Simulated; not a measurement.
**Charge state 0 of Si_S in MgS (Fm-3m)**

Wanted: the geometry of Si_S at charge 0 in MgS (Fm-3m), and the states that it brings. We take a cell of 54 host atoms with 1 S taken out and 1 Si put in.

Method: plane-wave PAW DFT, PBEsol; relaxation and single points of a defect supercell.

In doubt: warnings of the run leave room for a lower electronic state, so energies may not be the lowest and differences between runs may mislead.

## 1. The starting structure

The cell holds 54 atoms: 27 Mg, 26 S and 1 Si. Cell: a = 10.992 Å, b = 10.992 Å, c = 10.992 Å, α = 60.0°, β = 60.0°, γ = 60.0°. It derives from MgS (space group Fm-3m). Nearest the centre at fractional (0.500, 0.500, 0.500): Si28 at 0.00 Å, Mg51 at 2.59 Å, Mg47 at 2.59 Å, Mg35 at 2.59 Å, Mg45 at 2.59 Å, Mg29 at 2.59 Å, Mg33 at 2.59 Å, S26 at 3.66 Å.

The host's dielectric constants go in as inputs: 5.53 for the electrons alone, 14.81 with the ions, from a response run on this crystal (DFPT, PBEsol) at that run's own cell.

The cell's shortest repeat is 11.0 Å.

## 2. Relaxing the atoms, PBEsol

Each atom starts 0.05 Å or so off its site in a random direction: a symmetric start keeps its symmetry, and would miss off-centre moves and Jahn–Teller distortions. Forces are taken at one point at (¼, ¼, ¼).

Contents of q0.relax/input.yaml:

```yaml
crystal:
  lattice:
    - [0.0, 7.77285385, 7.77285385]
    - [7.77285385, 0.0, 7.77285385]
    - [7.77285385, 7.77285385, 0.0]
  atoms:
    - { symbol: Mg, position: [0.0, 0.0, 0.0] }
    - { symbol: S, position: [0.16666667, 0.16666667, 0.16666667] }
    - { symbol: Mg, position: [0.0, 0.0, 0.33333333] }
    - { symbol: S, position: [0.16666667, 0.16666667, 0.5] }
    - { symbol: Mg, position: [0.0, 0.0, 0.66666667] }
    - { symbol: S, position: [0.16666667, 0.16666667, 0.83333333] }
    - { symbol: Mg, position: [0.0, 0.33333333, 0.0] }
    - { symbol: S, position: [0.16666667, 0.5, 0.16666667] }
    - { symbol: Mg, position: [0.0, 0.33333333, 0.33333333] }
    - { symbol: S, position: [0.16666667, 0.5, 0.5] }
    - { symbol: Mg, position: [0.0, 0.33333333, 0.66666667] }
    - { symbol: S, position: [0.16666667, 0.5, 0.83333333] }
    - { symbol: Mg, position: [0.0, 0.66666667, 0.0] }
    - { symbol: S, position: [0.16666667, 0.83333333, 0.16666667] }
    - { symbol: Mg, position: [0.0, 0.66666667, 0.33333333] }
    - { symbol: S, position: [0.16666667, 0.83333333, 0.5] }
    - { symbol: Mg, position: [0.0, 0.66666667, 0.66666667] }
    - { symbol: S, position: [0.16666667, 0.83333333, 0.83333333] }
    - { symbol: Mg, position: [0.33333333, 0.0, 0.0] }
    - { symbol: S, position: [0.5, 0.16666667, 0.16666667] }
    - { symbol: Mg, position: [0.33333333, 0.0, 0.33333333] }
    - { symbol: S, position: [0.5, 0.16666667, 0.5] }
    - { symbol: Mg, position: [0.33333333, 0.0, 0.66666667] }
    - { symbol: S, position: [0.5, 0.16666667, 0.83333333] }
    - { symbol: Mg, position: [0.33333333, 0.33333333, 0.0] }
    - { symbol: S, position: [0.5, 0.5, 0.16666667] }
    - { symbol: Mg, position: [0.33333333, 0.33333333, 0.33333333] }
    - { symbol: Si, position: [0.5, 0.5, 0.5] }
    - { symbol: Mg, position: [0.33333333, 0.33333333, 0.66666667] }
    - { symbol: S, position: [0.5, 0.5, 0.83333333] }
    - { symbol: Mg, position: [0.33333333, 0.66666667, 0.0] }
    - { symbol: S, position: [0.5, 0.83333333, 0.16666667] }
    - { symbol: Mg, position: [0.33333333, 0.66666667, 0.33333333] }
    - { symbol: S, position: [0.5, 0.83333333, 0.5] }
    - { symbol: Mg, position: [0.33333333, 0.66666667, 0.66666667] }
    - { symbol: S, position: [0.5, 0.83333333, 0.83333333] }
    - { symbol: Mg, position: [0.66666667, 0.0, 0.0] }
    - { symbol: S, position: [0.83333333, 0.16666667, 0.16666667] }
    - { symbol: Mg, position: [0.66666667, 0.0, 0.33333333] }
    - { symbol: S, position: [0.83333333, 0.16666667, 0.5] }
    - { symbol: Mg, position: [0.66666667, 0.0, 0.66666667] }
    - { symbol: S, position: [0.83333333, 0.16666667, 0.83333333] }
    - { symbol: Mg, position: [0.66666667, 0.33333333, 0.0] }
    - { symbol: S, position: [0.83333333, 0.5, 0.16666667] }
    - { symbol: Mg, position: [0.66666667, 0.33333333, 0.33333333] }
    - { symbol: S, position: [0.83333333, 0.5, 0.5] }
    - { symbol: Mg, position: [0.66666667, 0.33333333, 0.66666667] }
    - { symbol: S, position: [0.83333333, 0.5, 0.83333333] }
    - { symbol: Mg, position: [0.66666667, 0.66666667, 0.0] }
    - { symbol: S, position: [0.83333333, 0.83333333, 0.16666667] }
    - { symbol: Mg, position: [0.66666667, 0.66666667, 0.33333333] }
    - { symbol: S, position: [0.83333333, 0.83333333, 0.5] }
    - { symbol: Mg, position: [0.66666667, 0.66666667, 0.66666667] }
    - { symbol: S, position: [0.83333333, 0.83333333, 0.83333333] }
  host:
    repeats: [3, 3, 3]
    atoms:
      - { symbol: Mg, position: [0.0, 0.0, 0.0] }
      - { symbol: S, position: [0.5, 0.5, 0.5] }
basis:
  ecutwfc: 420
  xc_grid: 2
hamiltonian:
  xc: pbesol
kpoints:
  mp_grid: { grid: [1, 1, 1], shift: [0.25, 0.25, 0.25] }
scf:
  occupations: { method: fixed }
  max_iter: 80
output:
  forces: true
  charged_corrections:
    epsilon: 5.53
    static_epsilon: 14.81
    defect_position: [0.5, 0.5, 0.5]
relax:
  f_tol: 0.02
  max_steps: 80
  random_displacement: { amplitude: 0.05, seed: 6959 }
checkpoint:
  write: "../q0.relax.run"
  compress: false
  write_wavefunctions: true
  write_every: 100000
```

Launch:

```
$ dft run input.yaml --threads 4 --pin off --max-ram 7536MiB --backend cpu --events-out ev --progress --plain --runs-dir out
```

Numbers of over 12 decimals in the logs are rounded to 6 here.

Output:

```text
[... repeated set-up lines and file paths are left out, and long positions are rounded to six places ...]
Engine: dft, aarch64-unknown-linux-gnu
Pseudopotentials: kind: paw
Pseudopotential: Mg, paw, valence charge 10, recommended cutoff 420 eV (normal), Mg.paw
Pseudopotential: S, paw, valence charge 6, recommended cutoff 420 eV (normal), S.paw
Pseudopotential: Si, paw, valence charge 4, recommended cutoff 420 eV (normal), Si.paw
Functional definition: PBEsol
  exchange = pbesol_x
  correlation = pbesol_c
Crystal: 54 atoms, lattice volume = 939.229 Å³
Basis set: ecut = 420 eV, 18197 PW (Γ), exchange–correlation on 150×150×150 points (8 copies of the dense FFT grid, shifted against one another)
Bands: 269, of which v1, the nominal top of the filled ones, is band 215 counted from 1 (214 counted from 0)
Symmetry: 1 space group operations
k-points: 1
Non-local potential: Mg, projectors of the file, l = 0: 3, l = 1: 2, l = 2: 1
Non-local potential: S, projectors of the file, l = 0: 2, l = 1: 2, l = 2: 2
Non-local potential: Si, projectors of the file, l = 0: 2, l = 1: 2, l = 2: 2
PAW form: soft (Blöchl's): semilocal exchange-correlation on the pseudo side does not see the compensation charge
PAW frozen core: Mg, regenerated for the run's functional, and the local potential with it (the file was generated under x = pbe(κ = 0.804, μ = 0.219515), c = pbe(β = 0.066725))
PAW frozen core: S, regenerated for the run's functional, and the local potential with it (the file was generated under x = pbe(κ = 0.804, μ = 0.219515), c = pbe(β = 0.066725))
PAW frozen core: Si, regenerated for the run's functional, and the local potential with it (the file was generated under x = pbe(κ = 0.804, μ = 0.219515), c = pbe(β = 0.066725))
PAW one-centre angular grid: Mg, 110 points (default); XC on 64 Gauss nodes
PAW one-centre angular grid: S, 110 points (default); XC on 64 Gauss nodes
PAW one-centre angular grid: Si, 110 points (default); XC on 64 Gauss nodes
Initial density: superposition of atomic densities (neutral atoms: chi_scale 0, normalization atom), corrected by the library's trained network
Initial wavefunctions: pseudopotential atomic-orbital guess
Functional: x = pbesol(κ = 0.804, μ = 0.123457), c = pbesol(β = 0.046)
SCF iter   1: F=—  HF=-75324.870587 eV  |F-HF|=—  |Δ(HF+E_count)|=         —  Δρ=8.03e-3  dr2=1.60e0  ethr=1.77e-3  ⟨swp⟩=7.0  Hψ=782  notcnv=0  defer=50
preconditioner: auto → Resta (q_TF=auto, 2.395 Å⁻¹)  ε∞=3.9  [insulator: Δε(μ)=0.073 eV  Ē_g=10.429 eV  n_scr=228 (ndim 8)  ℏωp=17.7 eV  f_vac=0.000  ε∞_Penn≈3.9]
SCF iter   2: F=—  HF=-75324.795045 eV  |F-HF|=—  |Δ(HF+E_count)|=   7.55e-2  Δρ=9.74e-3  dr2=1.74e0  ethr=3.72e-4  ⟨swp⟩=3.0  Hψ=374  notcnv=0  defer=51
SCF iter   3: F=—  HF=-75324.592340 eV  |F-HF|=—  |Δ(HF+E_count)|=   2.03e-1  Δρ=6.06e-3  dr2=6.90e-1  ethr=3.72e-4  ⟨swp⟩=2.0  Hψ=305  notcnv=0  defer=52
SCF iter   4: F=—  HF=-75324.566451 eV  |F-HF|=—  |Δ(HF+E_count)|=   2.59e-2  Δρ=7.72e-3  dr2=1.04e0  ethr=1.60e-4  ⟨swp⟩=2.0  Hψ=305  notcnv=0  defer=52
SCF iter   5: F=—  HF=-75324.554752 eV  |F-HF|=—  |Δ(HF+E_count)|=   1.17e-2  Δρ=7.54e-3  dr2=9.90e-1  ethr=1.60e-4  ⟨swp⟩=1.0  Hψ=287  notcnv=0  defer=51
SCF iter   6: F=—  HF=-75324.565482 eV  |F-HF|=—  |Δ(HF+E_count)|=   1.07e-2  Δρ=5.86e-3  dr2=6.01e-1  ethr=1.60e-4  ⟨swp⟩=2.0  Hψ=224  notcnv=0  defer=50
SCF iter   7: F=—  HF=-75324.552207 eV  |F-HF|=—  |Δ(HF+E_count)|=   1.33e-2  Δρ=5.68e-3  dr2=5.59e-1  ethr=1.40e-4  ⟨swp⟩=1.0  Hψ=222  notcnv=0  defer=49
SCF iter   8: F=—  HF=-75324.524313 eV  |F-HF|=—  |Δ(HF+E_count)|=   2.79e-2  Δρ=7.13e-3  dr2=8.79e-1  ethr=1.30e-4  ⟨swp⟩=1.0  Hψ=222  notcnv=0  defer=49
SCF iter   9: F=—  HF=-75324.541484 eV  |F-HF|=—  |Δ(HF+E_count)|=   1.72e-2  Δρ=5.50e-3  dr2=5.22e-1  ethr=1.30e-4  ⟨swp⟩=1.0  Hψ=222  notcnv=0  defer=49
SCF iter  10: F=—  HF=-75324.532910 eV  |F-HF|=—  |Δ(HF+E_count)|=   8.57e-3  Δρ=5.35e-3  dr2=4.94e-1  ethr=1.21e-4  ⟨swp⟩=1.0  Hψ=222  notcnv=0  defer=47
SCF iter  11: F=—  HF=-75324.527052 eV  |F-HF|=—  |Δ(HF+E_count)|=   5.86e-3  Δρ=7.43e-3  dr2=9.47e-1  ethr=1.15e-4  ⟨swp⟩=1.0  Hψ=222  notcnv=0  defer=47
SCF iter  12: F=—  HF=-75324.521935 eV  |F-HF|=—  |Δ(HF+E_count)|=   5.12e-3  Δρ=6.31e-3  dr2=6.89e-1  ethr=1.15e-4  ⟨swp⟩=1.0  Hψ=222  notcnv=0  defer=47
SCF iter  13: F=—  HF=-75324.525206 eV  |F-HF|=—  |Δ(HF+E_count)|=   3.27e-3  Δρ=5.15e-3  dr2=4.58e-1  ethr=1.15e-4  ⟨swp⟩=1.0  Hψ=222  notcnv=0  defer=47
SCF iter  14: F=—  HF=-75324.522225 eV  |F-HF|=—  |Δ(HF+E_count)|=   2.98e-3  Δρ=4.86e-3  dr2=4.07e-1  ethr=1.07e-4  ⟨swp⟩=1.0  Hψ=222  notcnv=0  defer=47
SCF iter  15: F=—  HF=-75324.520531 eV  |F-HF|=—  |Δ(HF+E_count)|=   1.69e-3  Δρ=4.63e-3  dr2=3.71e-1  ethr=9.45e-5  ⟨swp⟩=1.0  Hψ=222  notcnv=0  defer=47
SCF iter  16: F=—  HF=-75324.520861 eV  |F-HF|=—  |Δ(HF+E_count)|=   3.30e-4  Δρ=4.19e-3  dr2=3.03e-1  ethr=8.62e-5  ⟨swp⟩=1.0  Hψ=222  notcnv=0  defer=47
SCF iter  17: F=—  HF=-75324.520730 eV  |F-HF|=—  |Δ(HF+E_count)|=   1.31e-4  Δρ=4.00e-3  dr2=2.74e-1  ethr=7.04e-5  ⟨swp⟩=1.0  Hψ=222  notcnv=0  defer=47
SCF iter  18: F=—  HF=-75324.520769 eV  |F-HF|=—  |Δ(HF+E_count)|=   3.84e-5  Δρ=4.04e-3  dr2=2.81e-1  ethr=6.38e-5  ⟨swp⟩=1.0  Hψ=222  notcnv=0  defer=47
SCF iter  19: F=—  HF=-75324.521705 eV  |F-HF|=—  |Δ(HF+E_count)|=   9.36e-4  Δρ=4.73e-3  dr2=3.85e-1  ethr=6.38e-5  ⟨swp⟩=1.0  Hψ=222  notcnv=0  defer=47
SCF iter  20: F=—  HF=-75324.523500 eV  |F-HF|=—  |Δ(HF+E_count)|=   1.80e-3  Δρ=5.06e-3  dr2=4.41e-1  ethr=6.38e-5  ⟨swp⟩=1.0  Hψ=222  notcnv=0  defer=47
SCF iter  21: F=—  HF=-75324.523847 eV  |F-HF|=—  |Δ(HF+E_count)|=   3.47e-4  Δρ=5.08e-3  dr2=4.44e-1  ethr=6.38e-5  ⟨swp⟩=1.0  Hψ=222  notcnv=0  defer=47
SCF iter  22: F=—  HF=-75324.524323 eV  |F-HF|=—  |Δ(HF+E_count)|=   4.76e-4  Δρ=5.11e-3  dr2=4.50e-1  ethr=6.38e-5  ⟨swp⟩=1.0  Hψ=222  notcnv=0  defer=47
SCF iter  23: F=—  HF=-75324.524072 eV  |F-HF|=—  |Δ(HF+E_count)|=   2.51e-4  Δρ=5.09e-3  dr2=4.47e-1  ethr=6.38e-5  ⟨swp⟩=1.0  Hψ=222  notcnv=0  defer=47
SCF iter  24: F=—  HF=-75324.523536 eV  |F-HF|=—  |Δ(HF+E_count)|=   5.36e-4  Δρ=5.15e-3  dr2=4.59e-1  ethr=6.38e-5  ⟨swp⟩=1.0  Hψ=222  notcnv=0  defer=47
SCF iter  25: F=—  HF=-75324.526635 eV  |F-HF|=—  |Δ(HF+E_count)|=   3.10e-3  Δρ=7.39e-3  dr2=9.37e-1  ethr=6.38e-5  ⟨swp⟩=1.0  Hψ=222  notcnv=0  defer=47
SCF iter  26: F=—  HF=-75324.521417 eV  |F-HF|=—  |Δ(HF+E_count)|=   5.22e-3  Δρ=6.32e-3  dr2=6.89e-1  ethr=6.38e-5  ⟨swp⟩=1.0  Hψ=222  notcnv=0  defer=47
SCF iter  27: F=—  HF=-75324.520209 eV  |F-HF|=—  |Δ(HF+E_count)|=   1.21e-3  Δρ=1.75e-3  dr2=5.31e-2  ethr=6.38e-5  ⟨swp⟩=1.0  Hψ=222  notcnv=0  defer=47
[...]
relax step   6: F+E_penalty+E_count = -75325.12817811 eV  Δ(F+E_penalty+E_count) = -1.700e-3 eV  max|allowed force component| = 2.119e-2 eV/Å  Δτ_max = 0.0076 Å  (35 SCF iters, accepted)
relax step   7: F+E_penalty+E_count = -75325.12951351 eV  Δ(F+E_penalty+E_count) = -1.335e-3 eV  max|allowed force component| = 1.822e-2 eV/Å  Δτ_max = 0.0102 Å  (28 SCF iters, accepted)
relax step   8: F+E_penalty+E_count = -75325.13382744 eV  Δ(F+E_penalty+E_count) = -4.314e-3 eV  max|allowed force component| = 5.610e-2 eV/Å  Δτ_max = 0.0383 Å  (29 SCF iters, accepted)
relax step   9: F+E_penalty+E_count = -75325.14136392 eV  Δ(F+E_penalty+E_count) = -7.536e-3 eV  max|allowed force component| = 9.588e-2 eV/Å  Δτ_max = 0.0415 Å  (16 SCF iters, accepted)
relax step  10: F+E_penalty+E_count = -75325.14383292 eV  Δ(F+E_penalty+E_count) = -2.469e-3 eV  max|allowed force component| = 9.701e-2 eV/Å  Δτ_max = 0.0415 Å  (7 SCF iters, accepted)
relax step  11: F+E_penalty+E_count = -75325.13649869 eV  Δ(F+E_penalty+E_count) = +7.334e-3 eV  max|allowed force component| = 1.623e-1 eV/Å  Δτ_max = 0.0474 Å  (11 SCF iters, rejected (line search))
relax step  12: F+E_penalty+E_count = -75325.15969155 eV  Δ(F+E_penalty+E_count) = -1.586e-2 eV  max|allowed force component| = 2.215e-2 eV/Å  Δτ_max = 0.0231 Å  (7 SCF iters, accepted)
relax step  13: F+E_penalty+E_count = -75325.16255465 eV  Δ(F+E_penalty+E_count) = -2.863e-3 eV  max|allowed force component| = 2.813e-2 eV/Å  Δτ_max = 0.0216 Å  (7 SCF iters, accepted)
relax step  14: F+E_penalty+E_count = -75325.16494165 eV  Δ(F+E_penalty+E_count) = -2.387e-3 eV  max|allowed force component| = 3.118e-2 eV/Å  Δτ_max = 0.0281 Å  (8 SCF iters, accepted)
relax step  15: F+E_penalty+E_count = -75325.16649276 eV  Δ(F+E_penalty+E_count) = -1.551e-3 eV  max|allowed force component| = 2.481e-2 eV/Å  Δτ_max = 0.0186 Å  (7 SCF iters, accepted)
relax step  16: F+E_penalty+E_count = -75325.16746108 eV  Δ(F+E_penalty+E_count) = -9.683e-4 eV  max|allowed force component| = 2.679e-2 eV/Å  Δτ_max = 0.0118 Å  (6 SCF iters, accepted)
relax step  17: F+E_penalty+E_count = -75325.16838945 eV  Δ(F+E_penalty+E_count) = -9.284e-4 eV  max|allowed force component| = 3.178e-2 eV/Å  Δτ_max = 0.0150 Å  (6 SCF iters, accepted)
relax step  18: F+E_penalty+E_count = -75325.17106392 eV  Δ(F+E_penalty+E_count) = -2.674e-3 eV  max|allowed force component| = 3.271e-2 eV/Å  Δτ_max = 0.0546 Å  (7 SCF iters, accepted)
relax step  19: F+E_penalty+E_count = -75325.18097774 eV  Δ(F+E_penalty+E_count) = -9.914e-3 eV  max|allowed force component| = 1.317e-1 eV/Å  Δτ_max = 0.1951 Å  (8 SCF iters, accepted)
relax step  20: F+E_penalty+E_count = -75325.20148138 eV  Δ(F+E_penalty+E_count) = -2.050e-2 eV  max|allowed force component| = 1.712e-1 eV/Å  Δτ_max = 0.1545 Å  (7 SCF iters, accepted)
relax step  21: F+E_penalty+E_count = -75325.23808112 eV  Δ(F+E_penalty+E_count) = -3.660e-2 eV  max|allowed force component| = 2.015e-1 eV/Å  Δτ_max = 0.1027 Å  (7 SCF iters, accepted)
relax step  22: F+E_penalty+E_count = -75325.27643053 eV  Δ(F+E_penalty+E_count) = -3.835e-2 eV  max|allowed force component| = 5.581e-2 eV/Å  Δτ_max = 0.0771 Å  (7 SCF iters, accepted)
relax step  23: F+E_penalty+E_count = -75325.25702075 eV  Δ(F+E_penalty+E_count) = +1.941e-2 eV  max|allowed force component| = 1.182e-1 eV/Å  Δτ_max = 0.0512 Å  (7 SCF iters, rejected (line search))
SCF iter   1: F=—  HF=-75325.289368 eV  |F-HF|=—  |Δ(HF+E_count)|=         —  Δρ=1.58e-3  dr2=2.55e-2  ethr=5.63e-5  ⟨swp⟩=5.0  Hψ=483  notcnv=0  defer=52
SCF iter   2: F=—  HF=-75325.285570 eV  |F-HF|=—  |Δ(HF+E_count)|=   3.80e-3  Δρ=8.41e-4  dr2=5.34e-3  ethr=5.93e-6  ⟨swp⟩=3.0  Hψ=371  notcnv=0  defer=52
SCF iter   3: F=—  HF=-75325.284894 eV  |F-HF|=—  |Δ(HF+E_count)|=   6.76e-4  Δρ=1.56e-4  dr2=2.33e-4  ethr=1.24e-6  ⟨swp⟩=2.0  Hψ=412  notcnv=0  defer=52
SCF iter   4: F=—  HF=-75325.284907 eV  |F-HF|=—  |Δ(HF+E_count)|=   1.23e-5  Δρ=3.27e-5  dr2=1.99e-5  ethr=5.41e-8  ⟨swp⟩=2.0  Hψ=410  notcnv=0  defer=47
SCF iter   5: F=—  HF=-75325.284696 eV  |F-HF|=—  |Δ(HF+E_count)|=   2.10e-4  Δρ=9.11e-6  dr2=1.57e-6  ethr=4.62e-9  ⟨swp⟩=2.0  Hψ=328  notcnv=0  defer=47
SCF iter   6: F=-75325.284696 eV  HF=-75325.284696 eV  |F-HF|=5.09e-8  |Δ(HF+E_count)|=   2.41e-7  Δρ=2.25e-6  dr2=8.77e-8  ethr=2.33e-11  ⟨swp⟩=3.0  Hψ=1003  notcnv=0
SCF 24 converged in 6 iterations: F = -75325.284696 eV  dr2 = 8.77e-8
relax step  24: F+E_penalty+E_count = -75325.28469598 eV  Δ(F+E_penalty+E_count) = -8.265e-3 eV  max|allowed force component| = 1.678e-2 eV/Å  Δτ_max = 0.0256 Å  (6 SCF iters, accepted)
NSCF: frozen V_eff on 1 k-points
the band table was solved once a step of the walk had ended and its energy, with any forces and stress, was formed, with the checks that follow a solve (1135 applications of the Hamiltonian). They found nothing against the state; [...]
SCF converged after 6 iterations
Free energy (F): -75325.284696 eV
Harris-Foulkes:  -75325.284696 eV  (|F-HF|=5.09e-8)
Internal energy: -75325.284696 eV  (E = F + TS)
E sigma→0 (E₀):  -75325.284696 eV
Fermi energy:    7.975707 eV
--- Per-component energies (eV) ---
  E_band       = -8857.730236
  E_kinetic    = 4948.351360
  E_local      = -44969.942505  (includes V_loc(G=0)·N_el)
  E_nonlocal   = 3352.980300
  E_hartree    = 16030.962332
  E_xc         = -3375.698926
  E_vxc        = -3385.726137  (∫ρ·V_xc dr)
  E_paw        = -23287.159598  (= ΣΔE_a)
  E_vpaw       = -865.315702  (= ΣTr[D̂ρ^β])
  E_aug_tail   = -0.000023  (compensation charges beyond the density's cutoff)
  E_ewald      = -28028.009158
  E_core_change = 3.231524  (= ΣΔE_core)
  E_smearing   = -0.000000  (= −TS)
  E_closure    = -0.000000  (closes the sum)
  Σ components = -75325.284696   (vs F -75325.284696, Δ=0.00e0)
--- Forces (eV/Å), atoms counted from 1 ---
  atom   1  Mg    -0.00263090     0.00163818     0.00140839
  atom   2  S      0.00308022     0.00246120     0.00406579
  [... 25 atoms left out ...]
  atom  28  Si    -0.01415190     0.01677857     0.00067508
  atom  29  Mg    -0.00637920     0.00577058    -0.00035421
  [... 3 atoms left out ...]
  atom  33  Mg    -0.00821482    -0.00727031    -0.00039636
  [... 1 atom left out ...]
  atom  35  Mg     0.00764184     0.00751179    -0.00779160
  [... 4 atoms left out ...]
  atom  40  S      0.00311467    -0.00129363     0.00215444
  [... 3 atoms left out ...]
  atom  44  S     -0.00019522    -0.01037462     0.00156994
  atom  45  Mg     0.00953821    -0.00119048    -0.00567286
  atom  46  S      0.01099641    -0.00085387     0.00277664
  atom  47  Mg     0.00168352    -0.00343254    -0.00668441
  [... 3 atoms left out ...]
  atom  51  Mg     0.00501852    -0.00640773    -0.00517287
  [... 3 atoms left out ...]
  max |Σ_I F_I| component: 1.46e-5 eV/Å
--- Band table (eV) ---
  k-point 0: bands = ["-68.1031", "-68.1027", "-67.9438", "-67.9250", [... 261 left out ...] "13.7659", "13.8187", "13.8616", "13.8713"]
--- Relaxed structure (24 steps of the walk, 22 accepted, 0 SCFs on fresh bases) ---
  F+E_penalty+E_count = -75325.28469598 eV   max|allowed force component| = 1.678e-2 eV/Å
  atoms:
    - { symbol: Mg, position: [-0.004144, 0.004087, -0.000469] }
    - { symbol: S, position: [0.165452, 0.155043, 0.177877] }
    [... 25 atoms left out ...]
    - { symbol: Si, position: [0.461986, 0.537984, 0.499475] }
    - { symbol: Mg, position: [0.329006, 0.338873, 0.665779] }
    [... 3 atoms left out ...]
    - { symbol: Mg, position: [0.340665, 0.660782, 0.300098] }
    [... 1 atom left out ...]
    - { symbol: Mg, position: [0.339327, 0.659407, 0.698804] }
    [... 4 atoms left out ...]
    - { symbol: S, position: [0.826509, 0.173433, 0.499500] }
    [... 3 atoms left out ...]
    - { symbol: S, position: [0.829914, 0.498301, 0.168010] }
    - { symbol: Mg, position: [0.651164, 0.347668, 0.329634] }
    - { symbol: S, position: [0.830918, 0.499652, 0.501087] }
    - { symbol: Mg, position: [0.652286, 0.349178, 0.669101] }
    [... 3 atoms left out ...]
    - { symbol: Mg, position: [0.661743, 0.670376, 0.333287] }
    [... 3 atoms left out ...]
```

Run time: 5.9 min. Hardware: 4 threads of Arm Neoverse V2, shared host; peak memory 1.6 GiB.

(Continued in part 2 of 2.)

[Logs are printed without paths, hosts, clocks, repeated set-up lines and the standing remarks that a program may print on its own settings, such as how far it seeks lower states.]

[Hosts, paths, dates, database ids (printed as entryN), source tags and the programs' standing remarks are cut or masked in the printed files.]

[A defect's name tells the site on which it was built; relaxed atoms can leave that site.]

[For some hosts the program warned that the k-mesh of the response run may be too coarse for force constants and the static dielectric constant; such warnings are not shown here.]
